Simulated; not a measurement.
# Cobalt: which magnetic order is lowest

Aim: find out whether Cobalt carries moments, and which collinear order costs least.

Method: PBE; plane-wave spin-polarised DFT, collinear, default PAW files, self-consistent single point.

In doubt: warnings of the run leave room for a lower electronic state (step 3), so energies may not be the lowest and differences between runs may mislead.

**1. Set-up**

The structure is hexagonal, space group P6_3/mmc (No. 194). Conventional cell: a = 2.507 Å, b = 2.507 Å, c = 4.070 Å, α = 90.00°, β = 90.00°, γ = 120.00°. Co has 12 Co at 2.50 to 2.51 Å nearest.

As a file:

```cif
data_structure
_symmetry_space_group_name_H-M 'P6_3/mmc'
_symmetry_Int_Tables_number 194
_cell_length_a 2.5074
_cell_length_b 2.5074
_cell_length_c 4.0699
_cell_angle_alpha 90.000
_cell_angle_beta 90.000
_cell_angle_gamma 120.000
_cell_volume 22.16
loop_
_atom_site_label
_atom_site_type_symbol
_atom_site_symmetry_multiplicity
_atom_site_Wyckoff_symbol
_atom_site_fract_x
_atom_site_fract_y
_atom_site_fract_z
_atom_site_occupancy
Co1 Co 2 c 0.33333 0.66667 0.25000 1
```

**2. Order 1, typed as ferro ++**

The first start has every moment pointing the same way.

input.yaml reads:

```yaml
crystal:
  lattice:
    - [2.5074, 0.0, 0.0]
    - [-1.2537, 2.1714720974, 0.0]
    - [0.0, 0.0, 4.0699]
  atoms:
    - { symbol: Co, position: [0.3333333333, 0.6666666667, 0.25], spin: 2.0 }
    - { symbol: Co, position: [0.6666666667, 0.3333333333, 0.75], spin: 2.0 }
magnetization:
  spin_polarized: true
kpoints:
  mp_grid: { grid: [18, 18, 10] }
hamiltonian:
  xc: pbe
scf:
  occupations: { method: fermi_dirac, width: 0.1 }
checkpoint:
  write: ground.run
  compress: false
  write_wavefunctions: false
  write_every: 100000
```

Run with:

```bash
> dft run input.yaml --threads 2 --pin off --max-ram 5120MiB --backend cpu --events-out ev --progress --plain --runs-dir out
```

Numbers of over 12 decimals in the logs are rounded to 6 here.

Log:

```text
Engine: dft, aarch64-unknown-linux-gnu
Pseudopotentials: kind: paw
Pseudopotential: Co, paw, valence charge 17, recommended cutoff 420 eV (normal), Co.paw
Functional definition: PBE
  parameter kappa = 0.804
  parameter beta = 0.066725
  exchange = pbe_x(kappa = kappa, mu = beta*pi^2/3)
  correlation = pbe_c(beta = beta)
Crystal: 2 atoms, lattice volume = 22.160 Å³
Basis set: ecut = 420 eV, 415 PW (Γ)
Bands: 23, of which v1, the nominal top of the filled ones, is band 17 counted from 1 (16 counted from 0)
Symmetry: 24 space group operations
Space group: P63/mmc (ITA 194), of the structure as read, at distance tolerance 2.8e-5 Å
Magnetic group: BNS 194.263 (UNI 1493), of the structure as read, at distance tolerance 2.8e-5 Å
k-points: 222 of 3240
Non-local potential: Co, projectors of the file, l = 0: 3, l = 1: 2, l = 2: 3, l = 3: 1
PAW form: soft (Blöchl's): semilocal exchange-correlation on the pseudo side does not see the compensation charge
PAW one-centre angular grid: Co, 590 points (default); XC on 64 Gauss nodes
Initial density: superposition of atomic densities (chi_scale 0.1, normalization cell)
Starting moments: Σ|m| = 4 μB on 2 of 2 sites
Initial wavefunctions: pseudopotential atomic-orbital guess
Functional: x = pbe(κ = 0.804, μ = 0.219515), c = pbe(β = 0.066725)
SCF iter   1: F=—  HF=-10251.714095 eV  |F-HF|=—  |Δ(HF+E_count)|=         —  Δρ=7.65e-2 (↑5.59e-2 ↓7.65e-2)  dr2=2.18e0  dr2_m=5.30e-2  M=3.467 μB ∫|m|=3.619 μB  β_m=0.30  ethr=3.10e-3  ⟨swp⟩=4.9  Hψ=37406  notcnv=0
Mixer restart at iter 1: flushing history
preconditioner: auto → none  [metal: Δε(μ)=0.004 eV  Ē_g=8.972 eV  σ=0.100 eV  W_gap=0.01  n_scr=8 (ndim 8)  ℏωp=33.5 eV  f_vac=0.000  D(μ)=1.88/eV (n_scr^D=22)  sad-step TF]
SCF iter   2: F=—  HF=-10251.051448 eV  |F-HF|=—  |Δ(HF+E_count)|=   6.63e-1  Δρ=2.91e-2 (↑1.13e-2 ↓2.91e-2)  dr2=1.45e-1  dr2_m=5.65e-2  M=3.492 μB ∫|m|=3.690 μB  β_m=0.35  ethr=3.10e-3  ⟨swp⟩=2.6  Hψ=19189  notcnv=0  defer=48
SCF iter   3: F=—  HF=-10251.567124 eV  |F-HF|=—  |Δ(HF+E_count)|=   5.16e-1  Δρ=1.59e-2 (↑1.59e-2 ↓7.37e-3)  dr2=1.91e-2  dr2_m=1.80e-2  M=3.426 μB ∫|m|=3.667 μB  β_m=0.52  ethr=4.26e-4  ⟨swp⟩=2.2  Hψ=13708  notcnv=0  defer=48
SCF iter   4: F=—  HF=-10252.085471 eV  |F-HF|=—  |Δ(HF+E_count)|=   5.18e-1  Δρ=1.35e-2 (↑1.35e-2 ↓1.20e-2)  dr2=7.08e-2  dr2_m=3.60e-3  M=3.333 μB ∫|m|=3.619 μB  β_m=0.76  ethr=5.62e-5  ⟨swp⟩=2.5  Hψ=18816  notcnv=0  defer=48
SCF iter   5: F=—  HF=-10252.317868 eV  |F-HF|=—  |Δ(HF+E_count)|=   2.32e-1  Δρ=1.96e-3 (↑1.96e-3 ↓8.21e-4)  dr2=4.02e-4  dr2_m=3.42e-4  M=3.253 μB ∫|m|=3.578 μB  β_m=0.85  ethr=5.62e-5  ⟨swp⟩=2.0  Hψ=20440  notcnv=0  defer=48
SCF iter   6: F=—  HF=-10252.327497 eV  |F-HF|=—  |Δ(HF+E_count)|=   9.63e-3  Δρ=9.20e-4 (↑9.20e-4 ↓5.56e-4)  dr2=2.93e-4  dr2_m=1.26e-5  M=3.238 μB ∫|m|=3.575 μB  β_m=0.93  ethr=1.18e-6  ⟨swp⟩=2.0  Hψ=20647  notcnv=0  defer=48
SCF iter   7: F=—  HF=-10252.327873 eV  |F-HF|=—  |Δ(HF+E_count)|=   3.76e-4  Δρ=1.75e-4 (↑3.88e-5 ↓1.75e-4)  dr2=5.35e-6  dr2_m=9.63e-7  M=3.235 μB ∫|m|=3.574 μB  β_m=0.83  ethr=8.62e-7  ⟨swp⟩=2.6  Hψ=17778  notcnv=0  defer=47
SCF iter   8: F=—  HF=-10252.327872 eV  |F-HF|=—  |Δ(HF+E_count)|=   1.15e-6  Δρ=7.28e-5 (↑2.05e-5 ↓7.28e-5)  dr2=1.08e-6  dr2_m=1.46e-7  M=3.235 μB ∫|m|=3.575 μB  β_m=0.91  ethr=1.57e-8  ⟨swp⟩=1.7  Hψ=13578  notcnv=0  defer=47
SCF iter   9: F=—  HF=-10252.327872 eV  |F-HF|=—  |Δ(HF+E_count)|=   8.36e-8  Δρ=6.07e-6 (↑3.85e-6 ↓6.07e-6)  dr2=1.96e-9  dr2_m=4.65e-9  M=3.235 μB ∫|m|=3.575 μB  β_m=0.89  ethr=3.18e-9  ⟨swp⟩=2.1  Hψ=14053  notcnv=0  defer=47
SCF iter  10: F=-10252.327872 eV  HF=-10252.327872 eV  |F-HF|=2.02e-10  |Δ(HF+E_count)|=   2.50e-9  Δρ=1.35e-6 (↑1.35e-6 ↓6.03e-7)  dr2=2.34e-10  dr2_m=4.08e-11  M=3.235 μB ∫|m|=3.575 μB  ethr=5.76e-12  ⟨swp⟩=1.0  Hψ=29701  notcnv=0
SCF 1 converged in 10 iterations: F = -10252.327872 eV  dr2 = 2.34e-10
  greatest PAW one-centre occupation: 1.001 electrons in one spin orbital (limit 2), on the Co atom at site 1 (counted from 0), in its partial waves of l = 1
SCF converged after 10 iterations
Magnetization: 3.2348 μB (18.6174 up, 15.3826 down)
Absolute magnetization: 3.5758 μB (∫|ρ↑−ρ↓|, with the PAW one-centre terms)
Spin contamination: 0.0592 ħ² per cell (⟨S²⟩ above its minimum at these occupations)
Per-site moments (μB) at R_I (Å): [(1.695360, 1.030153), (1.695360, 1.030153)]
Free energy (F): -10252.327872 eV
Harris-Foulkes:  -10252.327872 eV  (|F-HF|=2.02e-10)
Internal energy: -10252.265896 eV  (E = F + TS)
E sigma→0 (E₀):  -10252.296884 eV
Entropy (-TS):   -0.061975 eV (-30.988 meV/atom)
Fermi energy:    18.239927 eV
--- Per-component energies (eV) ---
  E_band       = -502.658470
  E_kinetic    = 905.990988
  E_local      = -5724.768582  (includes V_loc(G=0)·N_el)
  E_nonlocal   = 908.420073
  E_hartree    = 2397.121303
  E_xc         = -317.545105
  E_vxc        = -409.737602  (∫ρ·V_xc dr)
  E_paw        = -3030.210327  (= ΣΔE_a)
  E_vpaw       = -976.804730  (= ΣTr[D̂ρ^β])
  E_aug_tail   = 0.000160  (compensation charges beyond the density's cutoff)
  E_ewald      = -5391.274405
  E_smearing   = -0.061975  (= −TS)
  E_closure    = 0.000000  (closes the sum)
  Σ components = -10252.327872   (vs F -10252.327872, Δ=0.00e0)
```

It took 7.4 s on 2 threads of Arm Neoverse V2, shared host; peak memory 0.43 GiB.

Site moment by atom:

| atom | site moment (μB) |
| --- | --- |
| Co1 | 1.70 |
| Co2 | 1.70 |

The run ends ferromagnetic, with moments up to 1.70 μB.

**3. Start 2: antiferro q=(0,0,1/2) +−+−**

Wavevectors q are in fractions of the reciprocal vectors of the first cell as typed.

Now an order with opposed moments, at the same cutoff and smearing.

The cell is doubled to 4 atoms to hold this order.

input.yaml, the sections that differ from step 2:

```yaml
crystal:
  lattice:
    - [2.5074, 0.0, 0.0]
    - [-1.2537, 2.1714720974, 0.0]
    - [0.0, 0.0, 8.1398]
  atoms:
    - { symbol: Co, position: [0.3333333333, 0.6666666667, 0.125], spin: 2.0 }
    - { symbol: Co, position: [0.3333333333, 0.6666666667, 0.625], spin: -2.0 }
    - { symbol: Co, position: [0.6666666667, 0.3333333333, 0.375], spin: 2.0 }
    - { symbol: Co, position: [0.6666666667, 0.3333333333, 0.875], spin: -2.0 }
kpoints:
  mp_grid: { grid: [18, 18, 5] }
# magnetization, hamiltonian, scf, checkpoint: as in step 2
```

Log:

```text
[...]
Crystal: 4 atoms, lattice volume = 44.319 Å³
Basis set: ecut = 420 eV, 873 PW (Γ)
Bands: 46, of which v1, the nominal top of the filled ones, is band 34 counted from 1 (33 counted from 0)
Symmetry: 12 space group operations
[...]
k-points: 165 of 1620
[...]
Starting moments: Σ|m| = 8 μB on 4 of 4 sites
Starting magnetic order: antiferromagnet; a translation exchanges its spin sublattices: spin-degenerate at every k-point
[...]
SCF iter   1: F=—  HF=-20503.191489 eV  |F-HF|=—  |Δ(HF+E_count)|=         —  Δρ=7.44e-2 (↑7.44e-2 ↓7.44e-2)  dr2=4.61e0  dr2_m=4.22e-1  M=0.000 μB ∫|m|=6.377 μB  β_m=0.30  ethr=3.10e-3  ⟨swp⟩=5.4  Hψ=24793  notcnv=0  defer=195
[...]
spin=Collinear: Kerker preconditioning applied to the charge; magnetization (m = ρ↑ − ρ↓) channel mixes plain (no charge-response kernel on spin).
SCF iter   2: F=—  HF=-20501.683583 eV  |F-HF|=—  |Δ(HF+E_count)|=    1.51e0  Δρ=2.01e-2 (↑2.01e-2 ↓2.01e-2)  dr2=3.02e-1  dr2_m=7.13e-2  M=0.000 μB ∫|m|=6.630 μB  β_m=0.34  ethr=3.10e-3  ⟨swp⟩=2.2  Hψ=12583  notcnv=0  defer=331
[...]
SCF iter  10: F=-20504.182620 eV  HF=-20504.182620 eV  |F-HF|=3.16e-9  |Δ(HF+E_count)|=   2.72e-8  Δρ=2.26e-6 (↑2.26e-6 ↓2.26e-6)  dr2=4.79e-9  dr2_m=3.93e-10  M=0.000 μB ∫|m|=6.196 μB  ethr=1.65e-11  ⟨swp⟩=1.0  Hψ=22338  notcnv=0
SCF 1 converged in 10 iterations: F = -20504.182620 eV  dr2 = 4.79e-9
[...]
WARN: an SCF from ferromagnetic starting moments (-2.00, -2.00, -2.00, -2.00 Bohr magnetons, atom by atom) was not made, by what the run has read of turns of its moments that order reads lower: the deck asks for what bars it, or types moments that do (magnetization.spin_polarized, in the input reference, names some of the keys), or the run goes by scf.lower_state_search: light, the default, which as a rule tries one only behind a close that has lost an order of both signs, or on which an open d or half-filled 4f shell of a PAW file has lost a moment that was set nearer to Hund's than to what is left; [rest of the remark cut]
SCF converged after 10 iterations
Magnetization: 0.0000 μB (34.0000 up, 34.0000 down)
Absolute magnetization: 6.1970 μB (∫|ρ↑−ρ↓|, with the PAW one-centre terms)
[...]
Per-site moments (μB) at R_I (Å): [(1.495485, 1.030153), (-1.495485, 1.030153), (1.495485, 1.030153), (-1.495485, 1.030153)]
Free energy (F): -20504.182620 eV
[...]
Internal energy: -20503.996095 eV  (E = F + TS)
E sigma→0 (E₀):  -20504.089358 eV
Entropy (-TS):   -0.186525 eV (-46.631 meV/atom)
Fermi energy:    18.280820 eV
[...]
```

Elapsed: 18 s, on 2 threads; peak memory 0.72 GiB.

Site moment by atom:

| atom | site moment (μB) |
| --- | --- |
| Co1 | 1.50 |
| Co2 | -1.50 |
| Co3 | 1.50 |
| Co4 | -1.50 |

The run ends antiferromagnetic, with moments up to 1.50 μB, 118 meV an atom above the first run in free energy.

**4. Start 3: antiferro q=(0,1/2,1/2) +−+−**

The cell is doubled to 4 atoms to hold this order.

This run holds the same structure in another cell (b 2.507 → 5.015 Å, c 8.140 → 4.780 Å, α 90.0 → 58.4°, β 90.0 → 105.2°).

input.yaml, the sections that differ from step 3:

```yaml
crystal:
  lattice:
    - [2.5074, 0.0, 0.0]
    - [-2.5074, 4.3429441948, 0.0]
    - [-1.2537, 2.1714720974, 4.0699]
  atoms:
    - { symbol: Co, position: [0.3333333333, 0.2083333333, 0.25], spin: 2.0 }
    - { symbol: Co, position: [0.3333333333, 0.7083333333, 0.25], spin: -2.0 }
    - { symbol: Co, position: [0.6666666667, 0.7916666666, 0.75], spin: 2.0 }
    - { symbol: Co, position: [0.6666666667, 0.2916666666, 0.75], spin: -2.0 }
kpoints:
  mp_grid: { grid: [17, 17, 17] }
# magnetization, hamiltonian, scf, checkpoint: as in step 3
```

Log:

```text
Engine: dft, aarch64-unknown-linux-gnu
Pseudopotentials: kind: paw
Pseudopotential: Co, paw, valence charge 17, recommended cutoff 420 eV (normal), Co.paw
Functional definition: PBE
  parameter kappa = 0.804
  parameter beta = 0.066725
  exchange = pbe_x(kappa = kappa, mu = beta*pi^2/3)
  correlation = pbe_c(beta = beta)
Crystal: 4 atoms, lattice volume = 44.319 Å³
Basis set: ecut = 420 eV, 847 PW (Γ)
[...]
Error: SIGTERM received: cancelled ahead of the end of the searches for a lower state and the checks behind the self-consistent cycle: the result that stood is reported, with what was made of it, and may lie above the state on which the run would have ended. A resume of <dir> goes on from the state saved last, or from a result that was left at `state.next`, and makes the searches and checks that nothing else bars: give the resume the same folder of runs
Name the folder of runs with --runs-dir
[key lines of the parts left out:]
SCF converged after 11 iterations
Magnetization: 0.0000 μB (34.0000 up, 34.0000 down)
Free energy (F): -20503.807941 eV
Fermi energy:    18.169070 eV
```

Wall time 3.5 min (2 threads); peak memory 4 GiB.

The run was cut off at the time limit after its SCF loop had closed; no result of it is taken.

The program's message: “Error: SIGTERM received: cancelled ahead of the end of the searches for a lower state and the checks behind the self-consistent cycle: the result that stood is reported, with what was made of it, and …”

**5. Order 4, typed as antiferro q=(0,1/2,0) +−−+**

The density is converged from the given moments; the state reached depends on that start.

The cell is doubled to 4 atoms to hold this order.

This run holds the same structure in another cell (b 2.507 → 5.015 Å, c 8.140 → 4.070 Å).

input.yaml, the sections that differ from step 4:

```yaml
crystal:
  lattice:
    - [2.5074, 0.0, 0.0]
    - [-2.5074, 4.3429441948, 0.0]
    - [0.0, 0.0, 4.0699]
  atoms:
    - { symbol: Co, position: [0.3333333333, 0.3333333334, 0.25], spin: 2.0 }
    - { symbol: Co, position: [0.3333333333, 0.8333333333, 0.25], spin: -2.0 }
    - { symbol: Co, position: [0.6666666667, 0.1666666666, 0.75], spin: -2.0 }
    - { symbol: Co, position: [0.6666666667, 0.6666666666, 0.75], spin: 2.0 }
kpoints:
  mp_grid: { grid: [18, 9, 10] }
# magnetization, hamiltonian, scf, checkpoint: as in step 4
```

Log:

```text
[...]
Crystal: 4 atoms, lattice volume = 44.319 Å³
Basis set: ecut = 420 eV, 843 PW (Γ)
Bands: 46, of which v1, the nominal top of the filled ones, is band 34 counted from 1 (33 counted from 0)
Symmetry: 8 space group operations
[...]
k-points: 300 of 1620
[...]
Starting moments: Σ|m| = 8 μB on 4 of 4 sites
[...]
Absolute magnetization: 7.1515 μB (∫|ρ↑−ρ↓|, with the PAW one-centre terms)
[...]
Per-site moments (μB) at R_I (Å): [(1.695369, 1.030153), (1.695351, 1.030153), (1.695351, 1.030153), (1.695369, 1.030153)]
Free energy (F): -20504.655744 eV
[...]
Internal energy: -20504.531793 eV  (E = F + TS)
E sigma→0 (E₀):  -20504.593768 eV
Entropy (-TS):   -0.123951 eV (-30.988 meV/atom)
Fermi energy:    18.239939 eV
[...]
[key lines of the parts left out:]
SCF converged after 18 iterations
Magnetization: 6.4696 μB (37.2348 up, 30.7652 down)
```

The job ended after 71 s (2 threads; peak memory 1.1 GiB; 2.3 min of CPU time).

The run ends ferromagnetic, with moments up to 1.70 μB; some typed moments turned over.

**6. Run 5 (antiferro +−)**

A self-consistent run from these starting moments shows which magnetic state they lead to.

input.yaml, the sections that differ from step 5:

```yaml
crystal:
  lattice:
    - [2.5074, 0.0, 0.0]
    - [-1.2537, 2.1714720974, 0.0]
    - [0.0, 0.0, 4.0699]
  atoms:
    - { symbol: Co, position: [0.3333333333, 0.6666666667, 0.25], spin: 2.0 }
    - { symbol: Co, position: [0.6666666667, 0.3333333333, 0.75], spin: -2.0 }
kpoints:
  mp_grid: { grid: [18, 18, 10] }
# magnetization, hamiltonian, scf, checkpoint: as in step 5
```

Log:

```text
[...]
Crystal: 2 atoms, lattice volume = 22.160 Å³
Basis set: ecut = 420 eV, 415 PW (Γ)
Bands: 23, of which v1, the nominal top of the filled ones, is band 17 counted from 1 (16 counted from 0)
Symmetry: 12 space group operations
[...]
k-points: 222 of 3240 (time reversal used)
[...]
Starting moments: Σ|m| = 4 μB on 2 of 2 sites
[...]
SCF converged after 17 iterations
Magnetization: 3.2348 μB (18.6174 up, 15.3826 down)
Absolute magnetization: 3.5758 μB (∫|ρ↑−ρ↓|, with the PAW one-centre terms)
[...]
Per-site moments (μB) at R_I (Å): [(1.695382, 1.030153), (1.695334, 1.030153)]
Free energy (F): -10252.327872 eV
[...]
Internal energy: -10252.265896 eV  (E = F + TS)
E sigma→0 (E₀):  -10252.296884 eV
Entropy (-TS):   -0.061976 eV (-30.988 meV/atom)
Fermi energy:    18.239931 eV
[...]
```

Elapsed: 25 s, on 2 threads; peak memory 0.5 GiB; 48 s of CPU time.

The run ends ferromagnetic, with moments up to 1.70 μB; some typed moments turned over.

**7. Start 6: antiferro q=(0,1/2,0) +−+−**

The cell is doubled to 4 atoms to hold this order.

input.yaml, the sections that differ from step 6:

```yaml
crystal:
  lattice:
    - [2.5074, 0.0, 0.0]
    - [-2.5074, 4.3429441948, 0.0]
    - [0.0, 0.0, 4.0699]
  atoms:
    - { symbol: Co, position: [0.3333333333, 0.3333333334, 0.25], spin: 2.0 }
    - { symbol: Co, position: [0.3333333333, 0.8333333333, 0.25], spin: -2.0 }
    - { symbol: Co, position: [0.6666666667, 0.1666666666, 0.75], spin: 2.0 }
    - { symbol: Co, position: [0.6666666667, 0.6666666666, 0.75], spin: -2.0 }
kpoints:
  mp_grid: { grid: [18, 9, 10] }
# magnetization, hamiltonian, scf, checkpoint: as in step 6
```

Log:

```text
Engine: dft, aarch64-unknown-linux-gnu
Pseudopotentials: kind: paw
Pseudopotential: Co, paw, valence charge 17, recommended cutoff 420 eV (normal), Co.paw
Functional definition: PBE
  parameter kappa = 0.804
  parameter beta = 0.066725
  exchange = pbe_x(kappa = kappa, mu = beta*pi^2/3)
  correlation = pbe_c(beta = beta)
Crystal: 4 atoms, lattice volume = 44.319 Å³
Basis set: ecut = 420 eV, 843 PW (Γ)
Bands: 46, of which v1, the nominal top of the filled ones, is band 34 counted from 1 (33 counted from 0)
Symmetry: 8 space group operations
[...]
Starting moments: Σ|m| = 8 μB on 4 of 4 sites; this step starts from the density that it was given
[...]
the translation (0, 0.5, 0) carries every atom to within crystal.symmetry.tolerance of an atom of its element with the starting moment reversed, but both spin channels are solved: the run starts from a saved state that isn't shown to keep it, or this solve from the single point that its walk made first
[...]
spin=Collinear: Kerker preconditioning applied to the charge; magnetization (m = ρ↑ − ρ↓) channel mixes plain (no charge-response kernel on spin).
[...]
```

It took 3.5 min on 2 threads; peak memory 3.6 GiB.

The run was cut off at its time limit.

**8. The states side by side**

Lowest of the starts tried; no proof of the ground state; «order kept» is no where a typed moment turned over or fell under 0.15 μB. Ranking, by row:

| typed order | final state | order kept | energy over the lowest (meV an atom) | energy (meV a magnetic atom) | largest moment (μB) | net moment (μB a cell) | atoms |
| --- | --- | --- | --- | --- | --- | --- | --- |
| ferro ++ | ferromagnetic | yes | 0 | 0 | 1.695 | 3.235 | 2 |
| antiferro q=(0,1/2,0) +--+ | ferromagnetic | no | 0 | 0 | 1.695 | 6.47 | 4 |
| antiferro +- | ferromagnetic | no | 0 | 0 | 1.695 | 3.235 | 2 |
| antiferro q=(0,0,1/2) +-+- | antiferromagnetic | yes | 118.3 | 118.3 | 1.495 | 0 | 4 |

**9. Summary of results**

```yaml
lowest_state_found: ferromagnetic (typed ferro ++)
largest_site_moment_in_that_state: 1.70 μB
net_moment_a_cell_in_that_state: 3.23 μB
next_state: antiferromagnetic, 118 meV a magnetic atom higher
```

**Reading.** Of the runs that finished, the ferromagnetic state from the start «ferro ++» lies lowest, with moments up to 1.70 μB, 118 meV a magnetic atom below the next, an antiferromagnetic state. 2 of 4 starts lost or turned typed moments, so their energies belong to the state reached, not the one typed. Not in the ranking, since the run did not finish: «antiferro q=(0,1/2,1/2) +−+−» and «antiferro q=(0,1/2,0) +−+−».

Caveats: Only free energies at a smearing of 0.1 eV are compared; with states at the Fermi level the differences shift at zero width. Only the starts of this study were tried; further patterns, canted and longer-period orders are not in the ranking. The cell is a database entry; whether it is the phase that this substance takes at low temperature was not checked, so the results belong to this structure alone.

[Logs and program files are shortened in this print: banners, set-up blocks, solver, clock and traceback lines can be left out without a mark of their own.]

[Logs are printed without paths, hosts, clocks, repeated set-up lines and the standing remarks that a program may print on its own settings, such as how far it seeks lower states.]

[Hosts, paths, dates, database ids (printed as entryN), source tags and the programs' standing remarks are cut or masked in the printed files.]

[Where a cell is said to come from a database of computed structures, the database is the Materials Project.]
